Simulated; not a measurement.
# Optical spectrum of CdH2S2 (model structure), level by level, part 2 of 2

How far do the settings move the optical read-outs of CdH2S2 (model structure)? The structure is a model built here, which may or may not match a known phase.

DFT, PBE, plane-wave PAW, default files, scalar-relativistic, independent-particle optical response without local fields.

So far. Step 4 (Coarser mesh, 6×6×1): The static polarisability stays at 1.94 Å, the least direct gap stays at 2.55 eV, the onset stays at 2.68 eV and the strongest peak stays at 5.23 eV, in 55 % of the base run's time. Step 5 (Functional LDA): The static polarisability goes from 1.94 to 2.12 Å, the least direct gap goes from 2.55 to 2.33 eV, the onset goes from 2.68 to 2.48 eV and the strongest peak goes from 5.23 to 5.04 eV, at about the same cost.

## 6. A changed input

In this try the input is made faulty on purpose, to show what that does.

This step: DFT, PBE, plane-wave PAW, default files, scalar-relativistic, independent-particle optical response without local fields.

input.yaml

```yaml
crystal:
  lattice:
    - [4.1725035317, -0.1055021057, 0.0]
    - [2.0503669983, 3.6355070607, 0.0]
    - [0.0, 0.0, 20.21]
  atoms:
    - { symbol: Cd, position: [0.3546367692, 0.2910001828, 0.5] }
    - { symbol: S, position: [0.0237698573, -0.0436843602, 0.562113188] }
    - { symbol: S, position: [0.6893213122, 0.6218670947, 0.437886812] }
    - { symbol: H, position: [0.04145209, 0.9658271006, 0.6289058883] }
    - { symbol: H, position: [0.6798098514, 0.604184862, 0.3710941117] }
kpoints:
  mp_grid: { grid: [7, 7, 1] }
scf:
  occupations: { method: fixed }
  max_iter: 60
hamiltonian:
  xc: pbe
  pseudopotentials: { kind: paw }
output:
  optics:
    e_range: [0, 12]
    de: 0.05
    sigma: 0.1
    nscf_kmesh: { grid: [10, 10, 1] }
    bands: { spectra_wanted_up_to: 12 }
basis:
  ecutwfc: 90
```

Command:

```console
> dft run input.yaml --threads 4 --pin off --max-ram 8192MiB --backend cpu --events-out ev --progress --plain --runs-dir out
```

Numbers of over 12 decimals in the logs are rounded to 6 here.

Output:

```text
Warning: basis.ecutwfc = 90 eV is below the records' recommended 420 eV, and the density's cutoff is lower with it unless basis.ecutrho_ratio is high enough to keep the records' density cutoff: compare with a run at a higher cutoff
Warning: basis.ecutrho_ratio 4 (ecutrho = 360 eV, dense FFT grid 15×15×64): the grid does not resolve the core-correction charge of S (measure 2.91 e/Å^2.5), Cd (0.90); warned from 0.08. The energy and each atom's force then go with where the atoms sit on the grid: [figures from the program's tests cut] If this deck is also warned that a cutoff or its ratio is below what is recommended, mend that before anything belo [...]
[...]
Crystal: 5 atoms, lattice volume = 310.941 Å³
Basis set: ecut = 90 eV, 621 PW (Γ)
Bands: 22, of which v1, the nominal top of the filled ones, is band 17 counted from 1 (16 counted from 0)
Symmetry: 2 space group operations
[...]
k-points: 16 of 49 (time reversal used)
[...]
SCF iter   1: F=—  HF=-9847.360685 eV  |F-HF|=—  |Δ(HF+E_count)|=         —  Δρ=4.36e-1  dr2=8.18e2  ethr=1.77e-3  ⟨swp⟩=4.8  Hψ=1557  notcnv=0  defer=39
[...]
SCF iter  13: F=-9565.594340 eV  HF=-9565.594340 eV  |F-HF|=3.64e-12  |Δ(HF+E_count)|=  9.82e-11  Δρ=9.93e-9  dr2=5.83e-13  ethr=1.00e-12  ⟨swp⟩=11.9  Hψ=1756  notcnv=0
SCF 1 converged in 13 iterations: F = -9565.594340 eV  dr2 = 5.83e-13
[...]
NSCF: frozen V_eff on 31 k-points
[...]
output.optics treated this state as an insulator: at every k-point that it summed the same number of bands is full, by the fillings or by a gap over which no carriers count (output.optics.smearing_carriers). But over those k-points and any high-symmetry points off the mesh that the run solved, at its own density, the highest filled band and the lowest empty one do not stand apart: band 16 reaches -3.3057 eV at k = (0.0000, -0.5000, 0.0000) and band 17 falls to -3.5422 eV at k = (0.0000, 0.0000, 0.0000) (bands counted from 0, k in fractional coordinates): by these levels they overlap by 0.237 eV. [rest of the remark cut]
output.optics: what the bands over the 57 summed would add to eps1, eps2 and the energy-loss function is held between a lower and an upper bound (3 Lanczos steps). eps1, eps2 and their loss function (loss_summed_bands) are given on every row as the summed bands alone make them. Along an axis, on a row where the two bounds hold the loss function to about 1 % of the greater of itself and 0.5 % of |1/eps|, its cell (loss_completed) is given, with the completed eps1 and eps2 that it is formed of (a cell that is left empty reads nan in the table and null in the record). The two bounds hold it so along every axis on all 241 rows up to 12.000 eV. [rest of the remark cut]
SCF converged after 13 iterations
Free energy (F): -9565.594340 eV
[...]
Internal energy: -9565.594340 eV  (E = F + TS)
E sigma→0 (E₀):  -9565.594340 eV
Fermi energy:    -3.370019 eV
[...]
--- Band table (eV; the first three rows and the last of 16) ---
  k-point 0: bands = [... 13 lower, -5.2221, -4.5529, -4.4268, -3.6829, -3.5422, 0.0398, 1.2982, 1.3299, ... 1 higher]
  k-point 1: bands = [... 13 lower, -6.3133, -4.7045, -4.1314, -3.5955, -3.2094, 0.6693, 1.2058, 1.4781, ... 1 higher]
  k-point 2: bands = [... 13 lower, -7.1755, -5.1438, -5.0432, -3.4457, -2.5430, 1.0183, 1.7401, 2.1629, ... 1 higher]
  k-point 15: bands = [... 13 lower, -7.7409, -5.8742, -5.3110, -3.8887, -2.2963, 1.6097, 2.1753, 3.1951, ... 1 higher]
```

The job ended after 5.4 s (4 threads of AMD EPYC 9R45, shared host; peak memory 0.74 GiB).

The run finished. A setting was moved off its sound value on purpose, so it serves as a test and not as the result.

The fault put into the input: a cutoff far too low (basis = {"ecutwfc": 90}).

The cure is to go back to the base run's input.

The static polarisability goes from 1.94 to 60.3 Å, the least direct gap goes from 2.55 to 0.112 eV, the onset goes from 2.68 to 0.112 eV and the strongest peak, at 5.23 eV before, now lies at 4.58 eV, in 37 % of the base run's time.

The absorbance of the free sheet, E ∥ x has structure finer than the step of the table below, so its rows give means over 0.25 eV, whole bins alone (the curve runs from 0 to 12 eV). Peaks (eV: height): sound run 5.250: 16.5, 6.850: 10.5, 11.800: 7.98; this run 0.800: 3.37, 3.100: 8.83, 4.600: 9.36, 6.350: 6.99, 7.350: 7.07, 8.950: 6.31, 11.750: 6.18.

The runs together, line E ∥ x. Absorbance of the free sheet, E ∥ x against photon energy; means over each step:

| photon energy (eV) | sound run (%) | this run (%) |
| --- | --- | --- |
| 0.25 | 0 | 2.33 |
| 0.50 | 0 | 1.82 |
| 0.75 | 0 | 3.13 |
| 1.00 | 0 | 2.80 |
| 1.25 | 0 | 2.25 |
| 1.50 | 0 | 1.64 |
| 1.75 | 0 | 2.27 |
| 2.00 | 0 | 2.87 |
| 2.25 | 1.3e-4 | 2.82 |
| 2.50 | 0.0866 | 3.16 |
| 2.75 | 0.798 | 4.76 |
| 3.00 | 2.38 | 7.51 |
| 3.25 | 2.55 | 4.47 |
| 3.50 | 2.39 | 3.40 |
| 3.75 | 2.28 | 1.94 |
| 4.00 | 4.06 | 1.11 |
| 4.25 | 6.28 | 2.69 |
| 4.50 | 7.92 | 7.63 |
| 4.75 | 7.19 | 6.90 |
| 5.00 | 9.56 | 4.70 |
| 5.25 | 14.8 | 3.51 |
| 5.50 | 9.90 | 3.19 |
| 5.75 | 7.56 | 3.34 |
| 6.00 | 5.67 | 3.69 |
| 6.25 | 5.95 | 5.94 |
| 6.50 | 8.34 | 6.19 |
| 6.75 | 9.47 | 4.31 |
| 7.00 | 9.18 | 4.17 |
| 7.25 | 8.54 | 6.23 |
| 7.50 | 7.78 | 6.05 |
| 7.75 | 7.47 | 5.22 |
| 8.00 | 8.67 | 5.03 |
| 8.25 | 8.52 | 4.58 |
| 8.50 | 8.24 | 5.04 |
| 8.75 | 8.01 | 5.79 |
| 9.00 | 8.57 | 6.14 |
| 9.25 | 6.88 | 5.61 |
| 9.50 | 7.31 | 5.70 |
| 9.75 | 6.04 | 5.04 |
| 10.00 | 6.52 | 4.89 |
| 10.25 | 6.34 | 4.74 |
| 10.50 | 5.37 | 4.85 |
| 10.75 | 4.77 | 4.13 |
| 11.00 | 4.76 | 3.97 |
| 11.25 | 5.50 | 3.87 |
| 11.50 | 7.14 | 4.36 |
| 11.75 | 7.76 | 5.74 |

## 7. Uniaxial strain, x +4.0 %

How does the response follow a deformation of the cell?

input.yaml: that of step 6 with these lines changed.

```diff
@@ -2,4 +2,4 @@
   lattice:
-    - [4.1725035317, -0.1055021057, 0.0]
-    - [2.0503669983, 3.6355070607, 0.0]
+    - [4.339403673, -0.1055021057, 0.0]
+    - [2.1323816782, 3.6355070607, 0.0]
     - [0.0, 0.0, 20.21]
@@ -15,3 +15,2 @@
   occupations: { method: fixed }
-  max_iter: 60
 hamiltonian:
@@ -26,3 +25 @@
     bands: { spectra_wanted_up_to: 12 }
-basis:
-  ecutwfc: 90
```

Output:

```text
[...]
Crystal: 5 atoms, lattice volume = 323.378 Å³
Basis set: ecut = 420 eV, 6301 PW (Γ)
Bands: 22, of which v1, the nominal top of the filled ones, is band 17 counted from 1 (16 counted from 0)
[...]
k-points: 25 of 49 (time reversal used)
[...]
SCF 1 converged in 11 iterations: F = -10091.588203 eV  dr2 = 1.75e-12
[...]
SCF converged after 11 iterations
Free energy (F): -10091.588203 eV
[...]
Fermi energy:    -2.404318 eV
[...]
(head of the table of spectra)
# eps_inf(xx yy zz) = 2.223183 2.210474 1.967806
# eps_inf_bands = all
# eps_inf_summed_bands(xx yy zz) = 2.186185 2.173624 1.934906
# eps_inf_completed(xx yy zz) = 2.223183 2.210474 1.967806
# k_sum = mesh_cells
# eps2_relative_error = 0.0011
# eps_inf_relative_error = 0.0042
# f_sum_n_eff(xx yy zz) = 15.114504 15.130951 15.929285 of n_electrons = 34.000000
# f_sum_n_eff_momentum_only(xx yy zz) = 16.408698 16.419254 17.589792
# n_bands = 60
# n_bands_set_by = photon_energy
# valid_up_to_ev = 16.479169
# evaluated_top_ev = 119.700000
# all_electron_strengths = true
# band_completion = completed
# lanczos_steps = 8
# wanted_up_to_ev = 12.000000
# change_inside_cells = 0.0004 (estimated)
```

Run time: 25 s. Hardware: 4 threads; peak memory 1.7 GiB; 96 s of CPU time.

Numbers from this step:

| Quantity | Value |
| --- | --- |
| static polarisability along x | 1.967 Å |
| onset (0.5 % absorbance, or the direct gap if higher) | 2.507 eV |
| strongest absorbance peak | 5.048 eV |
| peak absorbance | 15.95 % |
| least direct gap on the mesh | 2.390 eV |
| bands summed | 60 |
| spectra valid up to | 16.48 eV |
| program's estimate of the k-sum error in Im epsilon | 0.11 % |
| electrons in the f-sum | 15.11 |

The atoms keep their fractional positions in the strained cell; they aren't relaxed.

The absorbance of the free sheet, E ∥ x has structure finer than the step of the table below, so its rows give means over 0.5 eV, whole bins alone (the curve runs from 0 to 12 eV). Peaks (eV: height): base run 5.25: 16.5, 6.85: 10.5, 11.80: 7.98; uniaxial strain, x +4.0 % 5.05: 15.9, 6.85: 9.77, 11.75: 7.75.

The runs together, line E ∥ x. Table of absorbance of the free sheet, E ∥ x by photon energy; means over each step:

```csv
photon energy (eV),base run (%),"uniaxial strain, x +4.0 % (%)"
2.0,0,1.1e-4
2.5,0.169,0.671
3.0,2.11,2.67
3.5,2.37,2.41
4.0,3.94,3.65
4.5,7.55,8.96
5.0,10.4,12.8
5.5,10.5,7.97
6.0,5.86,4.33
6.5,8.13,7.33
7.0,9.35,9.04
7.5,7.78,7.34
8.0,8.45,7.80
8.5,8.19,8.08
9.0,8.13,6.13
9.5,6.83,6.03
10.0,6.35,5.96
10.5,5.38,4.98
11.0,4.87,4.87
11.5,6.93,6.91
```

The static polarisability goes from 1.94 to 1.97 Å, the least direct gap goes from 2.55 to 2.39 eV, the onset goes from 2.68 to 2.51 eV and the strongest peak goes from 5.23 to 5.05 eV, at 1.7 times the base run's time.

## 8. Functional PBEsol

Another local or semilocal functional on the same cell shows how much of the result is the choice of functional.

This step: DFT, PBEsol, plane-wave PAW, default files, scalar-relativistic, independent-particle optical response without local fields.

input.yaml: that of step 7 with these lines changed.

```diff
@@ -2,4 +2,4 @@
   lattice:
-    - [4.339403673, -0.1055021057, 0.0]
-    - [2.1323816782, 3.6355070607, 0.0]
+    - [4.1725035317, -0.1055021057, 0.0]
+    - [2.0503669983, 3.6355070607, 0.0]
     - [0.0, 0.0, 20.21]
@@ -16,3 +16,3 @@
 hamiltonian:
-  xc: pbe
+  xc: pbesol
   pseudopotentials: { kind: paw }
```

Output:

```text
[...]
Crystal: 5 atoms, lattice volume = 310.941 Å³
Basis set: ecut = 420 eV, 6011 PW (Γ)
Bands: 22, of which v1, the nominal top of the filled ones, is band 17 counted from 1 (16 counted from 0)
[...]
k-points: 16 of 49 (time reversal used)
[...]
SCF 1 converged in 10 iterations: F = -9986.347894 eV  dr2 = 1.36e-12
[...]
SCF converged after 10 iterations
Free energy (F): -9986.347894 eV
[...]
Fermi energy:    -2.238793 eV
[...]
(head of the table of spectra)
# eps_inf(xx yy zz) = 2.251649 2.246770 2.013831
# eps_inf_bands = all
# eps_inf_summed_bands(xx yy zz) = 2.213797 2.208800 1.979893
# eps_inf_completed(xx yy zz) = 2.251649 2.246770 2.013831
# k_sum = mesh_cells
# eps2_relative_error = 0.0014
# eps_inf_relative_error = 0.0041
# f_sum_n_eff(xx yy zz) = 15.261543 15.243193 16.024493 of n_electrons = 34.000000
# f_sum_n_eff_momentum_only(xx yy zz) = 16.531861 16.504932 17.660816
# n_bands = 59
# n_bands_set_by = photon_energy
# valid_up_to_ev = 16.584632
# evaluated_top_ev = 119.550000
# all_electron_strengths = true
# band_completion = completed
# lanczos_steps = 8
# wanted_up_to_ev = 12.000000
# change_inside_cells = 0.0003 (estimated)
```

The job ended after 15 s (4 threads; peak memory 1.3 GiB).

Read-outs, printed or worked out from the files:

```
static polarisability along x                         : 2.013 Å
onset (0.5 % absorbance, or the direct gap if higher) : 2.625 eV
strongest absorbance peak                             : 5.163 eV
peak absorbance                                       : 16.77 %
least direct gap on the mesh                          : 2.483 eV
bands summed                                          : 59
spectra valid up to                                   : 16.58 eV
program's estimate of the k-sum error in Im epsilon   : 0.14 %
electrons in the f-sum                                : 15.26
```

The runs together, line E ∥ x. Absorbance of the free sheet, E ∥ x against photon energy; read off at these points:

```
photon energy (eV)  base run (%)  functional PBEsol (%)
             2.250             0                 3.2e-5
             2.500        0.0390                  0.131
             2.750         0.709                  0.960
             3.000          2.59                   2.72
             3.250          2.55                   2.57
             3.500          2.40                   2.41
             3.750          2.14                   2.84
             4.000          4.34                   4.60
             4.250          6.23                   7.14
             4.500          8.20                   8.66
             4.750          7.13                   7.69
             5.000          9.01                   10.8
             5.150          14.5                   16.7
             5.250          16.5                   14.2
             5.500          9.76                   8.97
             5.750          7.42                   7.14
             6.000          5.57                   5.06
             6.250          5.53                   7.51
             6.500          8.35                   8.19
             6.750          9.55                   10.1
             6.850          10.5                   9.00
             7.000          8.80                   9.46
             7.250          8.53                   7.70
             7.500          7.81                   7.63
             7.750          7.34                   7.31
             8.000          8.79                   8.77
             8.150          9.04                   8.99
             8.250          8.56                   8.44
             8.500          8.34                   8.60
             8.750          7.89                   7.91
             9.000          8.87                   8.85
             9.250          6.58                   6.08
             9.500          7.75                   7.82
             9.550          7.89                   7.39
             9.750          5.77                   5.73
            10.000          6.56                   6.79
            10.250          6.25                   6.20
            10.500          5.37                   5.54
            10.750          4.72                   4.50
            11.000          4.65                   4.58
            11.250          5.43                   5.53
            11.500          7.32                   7.40
            11.750          7.82                   7.76
            11.800          7.98                   7.57
            12.000          7.24                   7.13
```

The static polarisability goes from 1.94 to 2.01 Å, the least direct gap goes from 2.55 to 2.48 eV, the onset goes from 2.68 to 2.62 eV and the strongest peak goes from 5.23 to 5.16 eV, at about the same cost.

## 9. Runs side by side

Missteps, static runs and runs along another axis are left out of this table.

Times are for 4 threads of AMD EPYC 9R45, shared host. The series side by side:

```csv
no.,run,static polarisability along x (Å),least direct gap on the mesh (eV),"onset (0.5 % absorbance, or the direct gap if higher) (eV)",strongest absorbance peak (eV),time,memory (GiB)
1,spectrum,1.937,2.545,2.684,5.229,15 s,1.3
2,"coarser mesh, 6×6×1",1.937,2.545,2.684,5.229,8 s,1.2
3,functional LDA,2.119,2.328,2.476,5.036,15 s,1.3
4,"uniaxial strain, x +4.0 %",1.967,2.390,2.507,5.048,25 s,1.7
5,functional PBEsol,2.013,2.483,2.625,5.163,15 s,1.3
```

## 10. Summary of results

| Item | Value |
| --- | --- |
| static polarisability along x | 1.94 Å |
| onset (0.5 % absorbance, or the direct gap if higher) | 2.68 eV |
| strongest absorbance peak | 5.23 eV |
| peak absorbance | 16.6 % |

In words: The static polarisability, missteps apart, moves most in “functional LDA” (+9 %), “functional PBEsol” (+4 %) and “uniaxial strain, x +4.0 %” (+2 %). It changes by under 1 % in “coarser mesh, 6×6×1”. In the base run the highest peak of the absorbance is 16.6 % of normally incident light, at 5.23 eV (E ∥ x, up to 12 eV). Across the runs of step 9 the static polarisability along x runs from 1.94 Å (spectrum) to 2.12 Å (functional LDA), while the wall time spans a factor of 3.1. Excitons and phonon-assisted transitions are missing, and so are local fields; PBE gaps are as a rule too small, which pulls the onset down and the polarisability up. In the base run ε includes the program's bounded estimate of what the bands above those summed add. In the base run the cell is 20.2 Å high, and the in-plane polarisability is (ε − 1) times that height over 4π; a run in another cell uses its own height.

[Logs are printed without paths, hosts, clocks, repeated set-up lines and the standing remarks that a program may print on its own settings, such as how far it seeks lower states.]

[Hosts, paths, dates, database ids (printed as entryN), source tags and the programs' standing remarks are cut or masked in the printed files.]
